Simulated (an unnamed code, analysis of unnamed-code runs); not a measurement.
# The substitutional impurity Li_Zn in ZnS (F-43m) at charge 0, part 2 of 3

Aim: the structure, spin and electronic states of Li_Zn in ZnS (F-43m) with charge 0. The model is a cell of 64 host atoms with 1 Zn taken out and 1 Li put in.

unnamed code; plane-wave PAW DFT, PBE; relaxation and single points of a defect supercell.

So far: Set-up; Relaxing the atoms, PBE.

## 3. Single point on the relaxed structure

Level of this step: plane-wave PAW DFT, PBE; single point of a neutral defect supercell on the structure relaxed with PBE (unnamed code).

The relaxed structure is kept and the sampling changed to a 2×2×2 shifted mesh. This run also reports how far each state near the gap is spread, and the spin density at the nuclei.

The sampling is now a 2×2×2 shifted mesh.

File q0_M1.point/input.yaml:

```yaml
crystal:
  checkpoint: "../q0_M1.relax_smeared.run"
  host: checkpoint
basis:
  ecutwfc: 420
  xc_grid: 2
hamiltonian:
  xc: pbe
kpoints:
  mp_grid: { grid: [2, 2, 2], shift: [0.5, 0.5, 0.5] }
magnetization:
  spin_polarized: true
  initial_magnetization: 1
  spin_locking: { lock_magnetization: hard }
scf:
  occupations: { method: fermi_dirac, width: 0.01 }
  max_iter: 60
output:
  forces: true
  eigenvalues: true
  charged_corrections:
    epsilon: 5.95
    static_epsilon: 9.38
    defect_position: [0.5, 0.5, 0.5]
  eigenstates: { localisation: true }
  populations: true
  efg: {}
  band_densities: [{ bands: [v1, v1] }, { bands: [c1, c1] }]
  write_density: true
  write_potential: true
  volumetric_format: npy
  elf: true
checkpoint:
  read: "../q0_M1.relax_smeared.run"
  write: "../q0_M1.point.run"
  compress: false
  write_wavefunctions: false
  write_every: 100000
```

On the command line:

```
dft run input.yaml --threads 8 --pin off --max-ram 14131MiB --backend cpu --events-out ev --progress --plain --runs-dir out
```

Numbers of over 12 decimals in the logs are rounded to 6 here.

Log:

```text
[...]
crystal.checkpoint: the structure is that of <dir>, a `relax` run, at its step 4: its result, under pbe at a charge of 0 e; 64 atoms read, 0 with a starting moment; crystal.structure_sha256 for this input is
[...]
Crystal: 64 atoms, lattice volume = 1290.420 Å³
Basis set: ecut = 420 eV, 25269 PW (Γ), exchange–correlation on 150×150×150 points (8 copies of the dense FFT grid, shifted against one another)
Bands: 348, of which v1, the nominal top of the filled ones, is band 284 counted from 1 (283 counted from 0)
Symmetry: 1 space group operations
[...]
k-points: 4 of 8 (time reversal used)
[...]
Stability of the state it starts from, as read at its close in the collinear treatment: not read negative (Ritz values of 1 − χ₀K, real part plus size of imaginary part, from 1.0 to 1.4, by its mixing steps under no symmetry); [...]
Starting moments: Σ|m| = 1 μB on 64 of 64 sites; this step starts from the density that it was given
[...]
SCF iter  10: F=-132012.636149 eV  HF=-132012.636149 eV  |F-HF|=2.69e-8  |Δ(HF+E_count)|=   1.34e-8  Δρ=3.92e-7 (↑3.89e-7 ↓3.92e-7)  dr2=5.04e-8  dr2_m=8.46e-12  M=1.000 μB ∫|m|=1.056 μB  ethr=1.76e-11  ⟨swp⟩=10.2  Hψ=19578  notcnv=0
SCF 1 converged in 10 iterations: F = -132012.636149 eV  dr2 = 5.04e-8
[...]
SCF converged after 10 iterations
[...]
Magnetization: 1.0000 μB (284.0000 up, 283.0000 down)
Absolute magnetization: 1.0607 μB (∫|ρ↑−ρ↓|, with the PAW one-centre terms)
[...]
Per-site moments (μB) at R_I (Å): [(0.00329785, 0.972271), (0.00337526, 0.970609), (0.00337656, 0.970702), [... 61 left out ...]
Free energy (F): -132012.636149 eV
[...]
Internal energy: -132012.622286 eV  (E = F + TS)
E sigma→0 (E₀):  -132012.629217 eV
Entropy (-TS):   -0.013863 eV (-0.217 meV/atom)
Fermi energy:    5.263916 (↑ 6.750332, ↓ 5.263869) eV
[...]
--- Forces (eV/Å), atoms counted from 1 ---
  atom   1  Zn    -0.00007462     0.00007097     0.00019537
  atom   2  Zn     0.00053298     0.00093502     0.00003405
  [... 5 atoms left out ...]
  atom   8  S      0.01090878     0.01049772    -0.01152771
  [... 22 atoms left out ...]
  atom  31  S      0.01150404    -0.01154137     0.01090190
  [... 12 atoms left out ...]
  atom  44  Zn     0.00560443    -0.01079559     0.00609301
  [... 1 atom left out ...]
  atom  46  S     -0.01244942    -0.01121992    -0.01246092
  [... 4 atoms left out ...]
  atom  51  Zn     0.00602765    -0.00561930     0.01111203
  [... 1 atom left out ...]
  atom  53  S     -0.01265918     0.01102398     0.01102383
  [... 3 atoms left out ...]
  atom  57  Li     0.00095858     0.00048635     0.00033423
  atom  58  Zn     0.01161616     0.00538727    -0.00539257
  atom  59  Zn     0.00591095     0.00489076    -0.00990782
  atom  60  Zn     0.00660979     0.01012309    -0.00555049
  [... 4 atoms left out ...]
  max |Σ_I F_I| component: 6.05e-7 eV/Å
--- PAW observables at the nuclei: V_zz in 10²¹ V/m², potentials from the cell's mean, atoms counted from 1 ---
  [... 14 lines on atoms farther from the defect left out ...]
  atom   8  S  V_zz =    -6.838490   η = 0.0007   by run symmetry: allowed
            electrostatic potential = -1633.034757 V   contact ρ = 19765.222822 e/Å³   contact ρ_s (e/Å³): all electrons +0.017393, valence +0.025308
  [... 44 lines on atoms farther from the defect left out ...]
  atom  31  S  V_zz =    -6.845120   η = 0.0007   by run symmetry: allowed
[...]
atom  44  Zn V_zz =    -1.763104   η = 0.2000   by run symmetry: allowed
[...]
atom  46  S  V_zz =    -6.832461   η = 0.0003   by run symmetry: allowed
[...]
atom  51  Zn V_zz =    -1.765587   η = 0.2023   by run symmetry: allowed
[...]
atom  53  S  V_zz =    -6.839458   η = 0.0007   by run symmetry: allowed
[...]
atom  57  Li V_zz =    +0.000224   η = 0.5757   by run symmetry: allowed
[...]
atom  58  Zn V_zz =    -1.763780   η = 0.2064   by run symmetry: allowed
[...]
atom  59  Zn V_zz =    -1.758069   η = 0.1958   by run symmetry: allowed
[...]
atom  60  Zn V_zz =    -1.761328   η = 0.1950   by run symmetry: allowed
[...]
--- Band table (eV; the first three rows and the last of 8) ---
[...]
[... further k-points left out ...]
--- Löwdin populations: 64 sites ---
  site symbol       q [e]    m [muB]
     0     Zn     10.7262     0.0014
     1     Zn     10.7262     0.0014
  [... 5 atoms left out ...]
     7      S      7.0570     0.0472
  [... 22 atoms left out ...]
    30      S      7.0571     0.0471
  [... 12 atoms left out ...]
    43     Zn     10.7247     0.0019
  [... 1 atom left out ...]
    45      S      7.0570     0.0473
  [... 4 atoms left out ...]
    50     Zn     10.7247     0.0019
  [... 1 atom left out ...]
    52      S      7.0570     0.0472
  [... 3 atoms left out ...]
    56     Li      2.4069    -0.0009
    57     Zn     10.7247     0.0019
    58     Zn     10.7247     0.0019
    59     Zn     10.7247     0.0019
  [... 4 atoms left out ...]
  spilling = 0.010725 (of n_electrons = 567.000000)
--- Band densities, each state counted as filled ---
  window                                       electrons  max residual (eV)  cut levels
  bands: [v1, v1]                    1.000000 + 1.000000             1.4e-8           8
  bands: [c1, c1]                    1.000000 + 1.000000             2.3e-5           0
```

The job ended after 3.7 min (8 threads of Arm Neoverse V1, shared host; peak memory 9.7 GiB; 29 min of CPU time).

Under PBE at a 2×2×2 shifted mesh the largest force component on this structure is 0.01 eV/Å.

States next to the filling edge at the first k-point, on the run's own zero (eigenstates.tsv). The participation number counts the atoms that a state is spread over, of 64; bands count from 0.

| spin | band | energy (eV) | occupation | participation | largest share on | share |
| --- | --- | --- | --- | --- | --- | --- |
| down | 278 | 4.797 | 1.00 | 15.7 | S8 | 0.21 |
| down | 279 | 4.881 | 1.00 | 43.1 | S16 | 0.04 |
| down | 280 | 4.939 | 1.00 | 33.3 | S31 | 0.10 |
| down | 281 | 4.939 | 1.00 | 33.3 | S46 | 0.09 |
| down | 282 | 5.264 | 0.50 | 45.1 | S31 | 0.05 |
| down | 283 | 5.264 | 0.50 | 45.0 | S46 | 0.05 |
| down | 284 | 8.266 | 0.00 | 62.1 | Zn1 | 0.02 |
| down | 285 | 8.762 | 0.00 | 60.0 | Zn2 | 0.03 |
| down | 286 | 9.223 | 0.00 | 57.9 | Zn35 | 0.03 |
| down | 287 | 9.223 | 0.00 | 57.9 | Zn18 | 0.03 |
| down | 288 | 9.243 | 0.00 | 58.2 | Zn1 | 0.03 |
| up | 278 | 4.767 | 1.00 | 16.8 | S8 | 0.20 |
| up | 279 | 4.859 | 1.00 | 43.1 | S16 | 0.04 |
| up | 280 | 4.912 | 1.00 | 34.1 | S31 | 0.10 |
| up | 281 | 4.912 | 1.00 | 34.0 | S46 | 0.08 |
| up | 282 | 5.238 | 1.00 | 45.8 | S31 | 0.05 |
| up | 283 | 5.238 | 1.00 | 45.8 | S46 | 0.05 |
| up | 284 | 8.256 | 0.00 | 62.1 | Zn1 | 0.02 |
| up | 285 | 8.755 | 0.00 | 60.0 | Zn2 | 0.03 |
| up | 286 | 9.217 | 0.00 | 57.8 | Zn35 | 0.03 |
| up | 287 | 9.217 | 0.00 | 57.8 | Zn10 | 0.03 |
| up | 288 | 9.237 | 0.00 | 58.2 | Zn1 | 0.03 |

Löwdin populations of the atoms near the centre, and their excess over far atoms of the same element, which can also hold differences between inequivalent host sites (the log counts sites from 0):

| atom | distance from the centre (Å) | electrons | excess |
| --- | --- | --- | --- |
| Li57 | 0.00 | 2.407 | - |
| S53 | 2.39 | 7.057 | -0.007 |
| S46 | 2.39 | 7.057 | -0.007 |
| S31 | 2.39 | 7.057 | -0.007 |
| S8 | 2.39 | 7.057 | -0.007 |
| Zn60 | 3.83 | 10.725 | -0.001 |
| Zn59 | 3.83 | 10.725 | -0.001 |
| Zn51 | 3.83 | 10.725 | -0.001 |

The atoms' spheres hold 0.74 of the 1 μB, none over 0.03 μB.

Isotropic hyperfine couplings from the contact spin densities (Fermi contact term with core polarisation, no dipolar part), the largest:

| atom | isotope | distance from the centre (Å) | contact spin density (e/Å³) | A (MHz) |
| --- | --- | --- | --- | --- |
| Zn59 | 67Zn | 3.83 | -0.0974 | -4.0 |
| Zn42 | 67Zn | 3.83 | -0.0974 | -4.0 |
| Zn44 | 67Zn | 3.83 | -0.0974 | -4.0 |
| Zn19 | 67Zn | 3.83 | -0.0973 | -4.0 |
| Zn50 | 67Zn | 3.83 | -0.0974 | -4.0 |
| Zn12 | 67Zn | 3.83 | -0.0973 | -4.0 |
| Zn60 | 67Zn | 3.83 | -0.0973 | -4.0 |
| Zn51 | 67Zn | 3.83 | -0.0973 | -4.0 |
| Zn28 | 67Zn | 3.83 | -0.0973 | -4.0 |
| Zn34 | 67Zn | 3.83 | -0.0973 | -4.0 |

Spin density in the ac plane at fractional y = 0.500, through the centre, with atoms of Zn and Li within 0.45 Å of it.

Ten even steps from '_' (-0.02 × 1e-2 e/Å³) to '@' (1.46 × 1e-2 e/Å³), each cell a mean:
```
==..________________________..--::__________________________::
______________________________________________________________
______________________________________________________________
______________________________________________________________
______________________________________________________________
____________..**%%..________________________--@@--____________
______________--==__________________________::++::____________
______________________________________________________________
______________________________________________________________
______________________________________________________________
______________________________________________________________
##..________________________________________________________==
--..________________________________________________________::
______________________________________________________________
______________________________________________________________
______________________________________________________________
______________________________________________________________
____________..##%%..________________________==@@--____________
______________--==__________________________..==::____________
______________________________________________________________
______________________________________________________________
______________________________________________________________
______________________________________________________________
%%::________________________..##==__________________________==
```
Columns run along a (10.9 Å), rows up along c (10.9 Å). Atoms in or near the plane, at fractional coordinates: Zn at (0.00, 0.00), Zn at (0.25, 0.25), Zn at (0.00, 0.50), Zn at (0.25, 0.75), Zn at (0.50, 0.00), Zn at (0.75, 0.25), Li at (0.50, 0.50), Zn at (0.75, 0.75).

Electrostatic potential energy in the ac plane at fractional y = 0.500, through the centre, with atoms of Zn and Li within 0.45 Å of it. With pseudopotentials it is smooth inside the atoms' cores, unlike the true potential.

Ten even steps from '0' (-34 eV) to '9' (11 eV), each cell a mean:
```
0158999999998510037999999999730
4689999999999864578999999999875
8999999999999998899999999999998
9999998878999999999998878899999
9999984224799999999986323689999
9999961001589999999983000389999
9999962002699999999984001489999
9999986446899999999997545799999
9999999889999999999999989999999
7899999999999999999999999999988
2379999999999975689999999999852
0048999999999841269999999999720
0158999999999853379999999999730
4689999999999987889999999999875
9999999999999999999999999999999
9999998778999999999998878899999
9999984224799999999986213689999
9999961001589999999983000389999
9999972002699999999984101489999
9999986546899999999997545799999
9999999999999999999999989999999
7899999999999987789999999999987
2379999999999732258999999999852
0048999999998410027999999999720
```
Columns run along a (10.9 Å; values clipped at the 3rd and 97th percentile), rows up along c (10.9 Å). Atoms in or near the plane, at fractional coordinates: Zn at (0.00, 0.00), Zn at (0.25, 0.25), Zn at (0.00, 0.50), Zn at (0.25, 0.75), Zn at (0.50, 0.00), Zn at (0.75, 0.25), Li at (0.50, 0.50), Zn at (0.75, 0.75).

ELF of down spins in the ac plane at fractional y = 0.500, through the centre, with atoms of Zn and Li within 0.45 Å of it. It is the smooth field of the valence electrons, not physical close to the nuclei.

Ten even steps from '0' (0.00) to '9' (0.97), each cell a mean:
```
0011100000011100011110000011110
1123321001233211112332000133211
1235542112455321124543111345421
0134432112344310124442111244421
0012211001122100012221101122210
0001110000111000000111000111000
0001111000111000001111000111100
0123321111233210013332111233310
1235542112455420135553111345421
1134432102456510036653101244321
0112210000233102202321000122211
0011100000000059910000000001110
0011100000011037610110000011110
1123321001345300014542000133211
1235542112456520136653111345421
0134432112345410024542111244421
0012221001222100012221101122210
0001110000111000000111000111000
0001111000111000001111000111100
0123321111233210013332111233310
1235542112455321124543111345421
1134432002344311123442101244321
0112210000122110112221000122211
0011100000011100001100000001110
```
Columns run along a (10.9 Å), rows up along c (10.9 Å). Atoms in or near the plane, at fractional coordinates: Zn at (0.00, 0.00), Zn at (0.25, 0.25), Zn at (0.00, 0.50), Zn at (0.25, 0.75), Zn at (0.50, 0.00), Zn at (0.75, 0.25), Li at (0.50, 0.50), Zn at (0.75, 0.75).

[end of part 2 of 3]

[Logs are printed without paths, hosts, clocks, repeated set-up lines and the standing remarks that a program may print on its own settings, such as how far it seeks lower states.]

[Hosts, paths, dates, database ids (printed as entryN), source tags and the programs' standing remarks are cut or masked in the printed files.]

[A defect's name tells the site on which it was built; relaxed atoms can leave that site.]

[For some hosts the program warned that the k-mesh of the response run may be too coarse for force constants and the static dielectric constant; such warnings are not shown here.]
